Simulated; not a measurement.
System: BiPO4 (P2_1/m).

Symmetry: P2_1/m, No. 11, monoclinic system. Conventional cell: a = 4.709 Å, b = 7.073 Å, c = 4.871 Å, α = 90.00°, β = 96.24°, γ = 90.00°. Bi has 6 O at 2.18 to 2.51 Å nearest. Nearest to P lie 4 O at 1.53 to 1.55 Å. O has 1 P at 1.55 Å and 1 Bi at 2.18 Å nearest. Nearest to O lie 1 P at 1.53 Å and 1 Bi at 2.37 Å. Nearest to O lie 1 P at 1.54 Å and 2 Bi at 2.36 to 2.51 Å. Farther neighbours and most contacts between anions are not listed.

```xyz
12
Lattice="4.7090 0.0000 0.0000 0.0000 7.0730 0.0000 -0.5294 0.0000 4.8421" Properties=species:S:1:pos:R:3 pbc="T T T"
Bi    0.7038    5.3048    0.6658
Bi    3.4758    1.7683    4.1763
P     1.2522    1.7683    1.8120
P     2.9274    5.3048    3.0302
O     0.7573    1.7683    3.2782
O     3.4223    5.3048    1.5640
O     1.3987    5.3048    2.9351
O     2.7809    1.7683    1.9071
O     0.7145    2.9731    1.0149
O     3.4650    6.5096    3.8272
O     3.4650    4.0999    3.8272
O     0.7145    0.5634    1.0149
```

Geometry: measured cell, ions relaxed with r2SCAN. The runs that relaxed it are not among those shown. Spin-orbit coupling is left out unless a run names it.

Gaps computed with an electronic-structure code without a self-energy: r2SCAN 4.50 eV, HSE06 5.25 eV and PBE0 5.97 eV.

Question: Estimate the G0W0@r2SCAN gap with 4×2×4 mesh, 884 empty bands, screening to 180 eV, PAW set soft_1 files.

About 5.82 eV: on its mesh the run moves the gap from 4.50 eV by +1.32 eV. Among the scalar-relativistic levels given, PBE0 is nearest (+0.15 eV). Bands and cutoff are finite, so the gap is not at the basis limit. The miss can reach some tenths of an eV and take either sign; the mesh is an error of its own. The 4×2×4 mesh is coarse for this cell (its supercell is 14 Å along the shortest edge). The RPA ε∞ on it, from the r2SCAN start, is 3.36, 3.65 and 3.77; such meshes misread the long-range screening, most where the gap is narrow. Where an edge is built on 6p states of lead, bismuth or thallium, scalar-relativistic gaps usually stand too wide, by a few tenths to over one eV. The many-body steps are scalar-relativistic: spin-orbit coupling is not in them.

Wall times in the study that this comes from, which may hold more runs than are used here (BiPO4, 12 atoms), all on 1 × NVIDIA H100 80GB HBM3 (shared by up to 6 runs) with 3 threads of AMD EPYC 7R13 (Zen 3), shared host:

| run | level | k-mesh | cutoff | empty bands | screening cutoff | frequencies | wall time |
| --- | --- | --- | --- | --- | --- | --- | --- |
| SCF and bands | r2SCAN | 6×4×6 | 500 eV | – | – | – | 19 s |
| G0W0 | r2SCAN | 4×2×4 | 500 eV | 884 | 180 eV | contour deformation | 2 min |
| SCF and bands | HSE06 | 4×2×4 | 420 eV | – | – | – | 56 s |
| SCF and bands | PBE0 | 4×2×4 | 420 eV | – | – | – | 35 s |

[Paths, hosts, dates, memory and timing lines, banners, echoed tables and standing remarks are left out of the program output.]

[Logs are printed without paths, hosts, clocks, repeated set-up lines and the standing remarks that a program may print on its own settings, such as how far it seeks lower states.]

[Runs of the session that timed out or met a known fault of the program may be left out.]

[Cells called generated may have been cut or substituted from an entry of the Crystallography Open Database or the Materials Project.]

[Hosts, paths, dates, database ids (printed as entryN), source tags and the programs' standing remarks are cut or masked in the printed files.]
